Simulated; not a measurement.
# ZrO2 (P2_1/c): band gap by G0W0 on PBE, part 2 of 3

How far does one-shot GW move the PBE gap of ZrO2 (P2_1/c)?

PBE, then G0W0 on it, plane waves, PAW. Known limits of the many-body steps: finite bands, screening cutoff and k mesh; no spin-orbit coupling in G0W0.

So far. Step 2 (Bands along the symmetry lines): Over mesh and path the gap is 3.712 eV, from k = Γ to k = (-0.500, 0.000, 0.000). The least direct gap found is 3.788 eV, at k = (-0.500, 0.000, 0.000).

**3. One-shot GW**

G0W0 replaces the xc potential by a self-energy built once from the orbitals of the start. Levels are corrected in the window of bands that the input names, at points of the mesh.

This step: G0W0 on PBE, plane waves, PAW; PAW set soft_1.

Input file input.yaml:

```yaml
crystal:
  lattice:
    - [5.1462, 0.0, 0.0]
    - [0.0, 5.2082, 0.0]
    - [-0.8543355407, 0.0, 5.2463940982]
  atoms:
    - { symbol: Zr, position: [0.2754, 0.0395, 0.2083] }
    - { symbol: Zr, position: [0.7246, 0.5395, 0.2917] }
    - { symbol: Zr, position: [0.7246, 0.9605, 0.7917] }
    - { symbol: Zr, position: [0.2754, 0.4605, 0.7083] }
    - { symbol: O, position: [0.07, 0.3317, 0.3447] }
    - { symbol: O, position: [0.93, 0.8317, 0.1553] }
    - { symbol: O, position: [0.93, 0.6683, 0.6553] }
    - { symbol: O, position: [0.07, 0.1683, 0.8447] }
    - { symbol: O, position: [0.4496, 0.7569, 0.4792] }
    - { symbol: O, position: [0.5504, 0.2569, 0.0208] }
    - { symbol: O, position: [0.5504, 0.2431, 0.5208] }
    - { symbol: O, position: [0.4496, 0.7431, 0.9792] }
kpoints:
  mp_grid: { grid: [4, 4, 4] }
hamiltonian:
  xc: pbe
  pseudopotentials: { kind: paw, paw: { folder: soft_1 } }
scf:
  occupations: { method: fixed }
gw:
  n_empty_bands: 771
  ecut_chi: 180.0
  qp_bands: [v4, c4]
  qp_kpoints: band_edges
  screening: { model: contour_deformation }
```

Launch:

```console
dft run input.yaml --threads 3 --pin off --max-ram 92160MiB --backend cuda --events-out ev --progress --plain --runs-dir out --devices 1 --max-vram 13GiB
```

Numbers of over 12 decimals in the logs are rounded to 6 here.

The log of the run:

```text
GPUs: using 1 of 1 available (devices: 1).
[...]
GPU FFT provider: cuFFT
GPU libraries: cuBLAS 13.8.2, cuFFT 12.4.0, cuSOLVER 12.3.4
Crystal: 12 atoms, lattice volume = 140.616 Å³
Basis set: ecut = 420 eV, 2751 PW (Γ)
Bands: 60, of which v1, the nominal top of the filled ones, is band 48 counted from 1 (47 counted from 0)
Symmetry: 4 space group operations
[...]
k-points: 30 of 64
[...]
GPU buffer pool allocated for 46656 grid points (all kernels)
[...]
SCF iter   1: F=—  HF=-21296.696023 eV  |F-HF|=—  |Δ(HF+E_count)|=         —  Δρ=5.71e-2  dr2=4.53e0  ethr=3.10e-3  ⟨swp⟩=4.4  Hψ=6107  notcnv=0  defer=237
[...]
SCF iter   9: F=-21296.211661 eV  HF=-21296.211661 eV  |F-HF|=1.73e-8  |Δ(HF+E_count)|=   1.25e-6  Δρ=4.58e-6  dr2=2.59e-8  ethr=1.04e-10  ⟨swp⟩=12.4  Hψ=7645  notcnv=0
SCF 1 converged in 9 iterations: F = -21296.211661 eV  dr2 = 2.59e-8
[...]
NSCF: frozen V_eff on 30 k-points, pencils in batches of 32, up to order 240
the band table was solved once the SCF had ended and its energy, with any forces and stress, was formed, with the checks that follow a solve (6638 applications of the Hamiltonian). They found nothing against the state; the energy, forces and stress were not computed again (output.eigenvalues in the input reference)
[...]
NSCF: frozen V_eff on 30 k-points
G₀W₀ screening: q 1/30
[... further progress lines ...]
[...]
SCF converged after 9 iterations
Free energy (F): -21296.211661 eV
[...]
Internal energy: -21296.211661 eV  (E = F + TS)
E sigma→0 (E₀):  -21296.211661 eV
Fermi energy:    10.461781 eV
[...]
--- Band table (eV; the first three rows and the last of 30) ---
  k-point 0: bands = [... 44 lower, 9.8780, 9.9885, 10.2781, 10.4618, 14.5275, 14.8675, 15.1671, 15.4393, ... 8 higher]
  k-point 1: bands = [... 44 lower, 9.8417, 9.9321, 10.1104, 10.2337, 14.6009, 14.8897, 14.9372, 15.3152, ... 8 higher]
  k-point 2: bands = [... 44 lower, 9.7559, 9.7559, 10.0186, 10.0186, 14.7688, 14.7688, 15.0243, 15.0243, ... 8 higher]
  k-point 29: bands = [... 44 lower, 9.4772, 9.4772, 9.7870, 9.7870, 14.6255, 14.6255, 15.1447, 15.1447, ... 8 higher]
--- G₀W₀: contour deformation, 6 samples at zero and on the imaginary axis and 1 off it, 64 q-points, 771 empty bands' worth ---
  eigenvalues of the whole cell's RPA ε∞ on this k-mesh (on a slab, of 1 + 4πα/V) = 4.7180, 5.1617, 5.1723; static W/v taken at q = 0 is 0.199376
  bands read: the sum over 819 bands ends inside a degenerate multiplet in 14 slots, whose members it reads at an even weight; the widest, k=2: bands 819 to 820 (counted from 1) at 1/2 each
  gw.qp_kpoints: band_edges: 25 of 30 stored k-points solved, in 1 pass; an edge of the gap read off the rows below is read off those points alone
    valence top: of the k-points left out ik 17 came nearest to being solved in a further pass, in band 48 (counted from 1, as in the quasiparticle table): it holds the edge there only if its correction is more favourable than any solved in that band by at least 0.569 eV; those differ by 0.068 eV
    conduction bottom: of the k-points left out ik 28 came nearest to being solved in a further pass, in band 49 (counted from 1, as in the quasiparticle table): it holds the edge there only if its correction is more favourable than any solved in that band by at least 0.529 eV; those differ by 0.125 eV
    ik  band        ε_KS         Σx   Σc(E_QP)       V_xc       Z   E_QP_lin       E_QP  E_QP is
     0    45      9.8780   -25.6710     4.3329   -20.6469  0.7519     9.1807     9.1869  root
     0    46      9.9885   -26.3085     4.3295   -21.2845  0.7582     9.2882     9.2939  root
     0    47     10.2781   -26.3860     4.3677   -21.3408  0.7566     9.5952     9.6007  root
     0    48     10.4618   -25.7763     4.4871   -20.6171  0.7454     9.7836     9.7897  root
     0    49     14.5275   -10.2226    -5.2062   -16.2239  0.8051    15.3292    15.3226  root
     0    50     14.8675   -10.9812    -5.5762   -17.4989  0.7971    15.8194    15.8090  root
     0    51     15.1671   -11.2749    -5.2976   -17.4652  0.7930    16.0692    16.0598  root
     0    52     15.4393   -11.2875    -5.6844   -17.9364  0.7867    16.4160    16.4038  root
     1    45      9.8417   -25.4814     4.4528   -20.2881  0.7485     9.0935     9.1012  root
     1    46      9.9321   -26.4288     4.3690   -21.3563  0.7586     9.2226     9.2285  root
     1    47     10.1104   -26.1455     4.3922   -21.0608  0.7543     9.4119     9.4179  root
     1    48     10.2337   -25.5003     4.4483   -20.3607  0.7461     9.5358     9.5424  root
     1    49     14.6009   -10.7354    -5.1568   -16.7176  0.8015    15.4334    15.4262  root
     1    50     14.8897   -11.1190    -5.5453   -17.6067  0.7957    15.8426    15.8321  root
     1    51     14.9372   -11.4337    -5.2035   -17.5285  0.7932    15.8375    15.8285  root
     1    52     15.3152   -11.4441    -5.6370   -18.0553  0.7875    16.3015    16.2894  root
     2    45      9.7559   -26.3629     4.4283   -21.2098  0.7572     9.0248     9.0313  root
     2    46      9.7559   -26.3629     4.4283   -21.2098  0.7572     9.0248     9.0313  root
     2    47     10.0186   -25.6526     4.4336   -20.5056  0.7494     9.2983     9.3052  root
     2    48     10.0186   -25.6526     4.4336   -20.5056  0.7494     9.2983     9.3052  root
     2    49     14.7688   -11.4780    -5.0987   -17.4487  0.7947    15.6490    15.6407  root
     2    50     14.7688   -11.4780    -5.0987   -17.4487  0.7947    15.6490    15.6407  root
     2    51     15.0243   -11.2178    -5.5580   -17.7246  0.7931    15.9839    15.9731  root
     2    52     15.0243   -11.2178    -5.5580   -17.7246  0.7931    15.9839    15.9731  root
     3    45      9.6151   -25.4171     4.3700   -20.3307  0.7492     8.8917     8.8988  root
     3    46      9.7466   -25.9079     4.4541   -20.7221  0.7518     9.0078     9.0150  root
     3    47     10.2085   -26.3582     4.3864   -21.2891  0.7560     9.5202     9.5259  root
     3    48     10.2514   -25.5835     4.4590   -20.4371  0.7455     9.5574     9.5640  root
     3    49     14.9289   -11.2005    -5.2280   -17.3056  0.7957    15.8146    15.8060  root
     3    50     15.0236   -11.1774    -5.4187   -17.5070  0.7945    15.9441    15.9344  root
     3    51     15.2292   -11.3990    -5.3874   -17.7094  0.7912    16.1623    16.1522  root
     3    52     15.2830   -11.4064    -5.3213   -17.6330  0.7905    16.1982    16.1883  root
     4    45      9.6968   -25.8431     4.4263   -20.6905  0.7519     8.9635     8.9705  root
     4    46      9.8176   -25.9703     4.4563   -20.7814  0.7520     9.0778     9.0850  root
     4    47     10.0288   -25.8752     4.4188   -20.7578  0.7508     9.3237     9.3302  root
     4    48     10.1485   -25.8925     4.4131   -20.7871  0.7507     9.4499     9.4562  root
     4    49     14.7594   -10.8554    -5.2672   -16.9840  0.7989    15.6289    15.6207  root
     4    50     15.0064   -11.6860    -5.2137   -17.8105  0.7915    15.9267    15.9172  root
     4    51     15.1069   -11.2749    -5.4669   -17.6718  0.7926    16.0473    16.0369  root
     4    52     15.2965   -11.5269    -5.4459   -17.9175  0.7901    16.2521    16.2411  root
[...]
27    49     14.8226   -11.9517    -4.8858   -17.6956  0.7936    15.6885    15.6808  root
    27    50     14.8226   -11.9517    -4.8858   -17.6956  0.7936    15.6885    15.6808  root
    27    51     15.1262   -11.1886    -5.4493   -17.5542  0.7941    16.0523    16.0424  root
    27    52     15.1262   -11.1886    -5.4493   -17.5542  0.7941    16.0523    16.0424  root
    29    45      9.4772   -25.4427     4.3199   -20.3790  0.7534     8.7261     8.7335  root
    29    46      9.4772   -25.4427     4.3199   -20.3790  0.7534     8.7261     8.7335  root
    29    47      9.7870   -25.9167     4.4474   -20.7292  0.7528     9.0395     9.0468  root
    29    48      9.7870   -25.9167     4.4474   -20.7292  0.7528     9.0395     9.0468  root
    29    49     14.6255   -11.1586    -5.0534   -17.0481  0.7977    15.4689    15.4616  root
    29    50     14.6255   -11.1586    -5.0534   -17.0481  0.7977    15.4689    15.4616  root
    29    51     15.1447   -11.0425    -5.3794   -17.3201  0.7960    16.0521    16.0429  root
    29    52     15.1447   -11.0425    -5.3794   -17.3201  0.7960    16.0521    16.0429  root
```

Elapsed: 3 min, on 1 × NVIDIA H100 80GB HBM3 (shared by 6 runs) with 3 threads of AMD EPYC 7R13 (Zen 3), shared host; peak memory 4.6 GiB; 5.1 min of CPU time.

Numbers from this step:

| Quantity | Value |
| --- | --- |
| bands summed | 819 |
| RPA ε∞ on this mesh (eigenvalues) | 4.718, 5.162, 5.172 |
| plane waves in the screening matrix | 771 |
| q-points in the mesh | 64 |
| G0W0 gap over the corrected points | 5.204 eV |
| k of the valence top | 0, 0, 0 |
| k of the conduction bottom | -0.5, 0, 0 |
| starting gap on the mesh | 3.712 eV |
| Z at the valence top | 0.7454 |
| Z at the conduction bottom | 0.8024 |
| least direct G0W0 gap over the corrected points | 5.286 eV |

Over 25 of 30 irreducible mesh points the G0W0 gap is 5.204 eV, from k = Γ to k = (-0.500, 0.000, 0.000). The PBE gap of this run on the mesh is 3.712 eV. The two states that bound the G0W0 gap lie that far apart at the start, so the correction of the gap is 5.204 − 3.712 = +1.492 eV.

Labels follow the order of the start: v1 is the top filled band, c1 the lowest empty one; levels that stay degenerate share a row, the window can cut a multiplet, doubted levels are not marked in this list, bands outside the window were not corrected, and the list may be a part of the corrected levels. The levels before and after the correction (eV, zero at the valence-band top of each column):

```csv
,conduction bottom,valence top
Kohn-Sham,3.71,0.00
G0W0,5.20,0.00
```

```csv
,level,occupation,energy (eV)
Kohn-Sham,Γ v3,2,-0.473
Kohn-Sham,Γ v2,2,-0.184
Kohn-Sham,Γ v1,2,0.000
Kohn-Sham,Γ c1,0,4.066
Kohn-Sham,Γ c2,0,4.406
Kohn-Sham,Γ c3,0,4.705
Kohn-Sham,(-0.5 0 0) v3,2,-0.544
Kohn-Sham,(-0.5 0 0) v2,2,-0.418
Kohn-Sham,(-0.5 0 0) v1,2,-0.076
Kohn-Sham,(-0.5 0 0) c1,0,3.712
Kohn-Sham,(-0.5 0 0) c2,0,4.599
Kohn-Sham,(-0.5 0 0) c3,0,4.651
G0W0,Γ v3,2,-0.496
G0W0,Γ v2,2,-0.189
G0W0,Γ v1,2,0.000
G0W0,Γ c1,0,5.533
G0W0,Γ c2,0,6.019
G0W0,Γ c3,0,6.270
G0W0,(-0.5 0 0) v3,2,-0.590
G0W0,(-0.5 0 0) v2,2,-0.447
G0W0,(-0.5 0 0) v1,2,-0.082
G0W0,(-0.5 0 0) c1,0,5.204
G0W0,(-0.5 0 0) c2,0,6.189
G0W0,(-0.5 0 0) c3,0,6.235
```

The parts of the quasiparticle energy for the two states that bound the G0W0 gap, in eV on the run's own scale (QP = start + Σx + Σc − Vxc, with Σc at the quasiparticle energy):

```csv
edge,k,band,start,Σx,Σc,Vxc,Z,QP
valence top,Γ,48,10.462,−25.776,4.487,−20.617,0.745,9.790
conduction bottom,"(-0.500, 0.000, 0.000)",49,14.173,−11.047,−4.992,−16.859,0.802,14.994
```

[end of part 2 of 3]

[Paths, hosts, dates, memory and timing lines, banners, echoed tables and standing remarks are left out of the program output.]

[Logs are printed without paths, hosts, clocks, repeated set-up lines and the standing remarks that a program may print on its own settings, such as how far it seeks lower states.]

[Runs of the session that timed out or met a known fault of the program may be left out.]

[Cells called generated may have been cut or substituted from an entry of the Crystallography Open Database or the Materials Project.]

[Hosts, paths, dates, database ids (printed as entryN), source tags and the programs' standing remarks are cut or masked in the printed files.]

[Where an RPA ε∞ is given, it is that of the G0W0 mesh and is not shown converged in it. Names of k-points follow the symmetry that the program found, which can be lower than the space group named. Band edges on a path are those of the sampled points; other points can move an edge, and change direct to indirect where valleys lie close.]

[Hybrid gaps are those of their k-mesh and are not shown converged in it.]
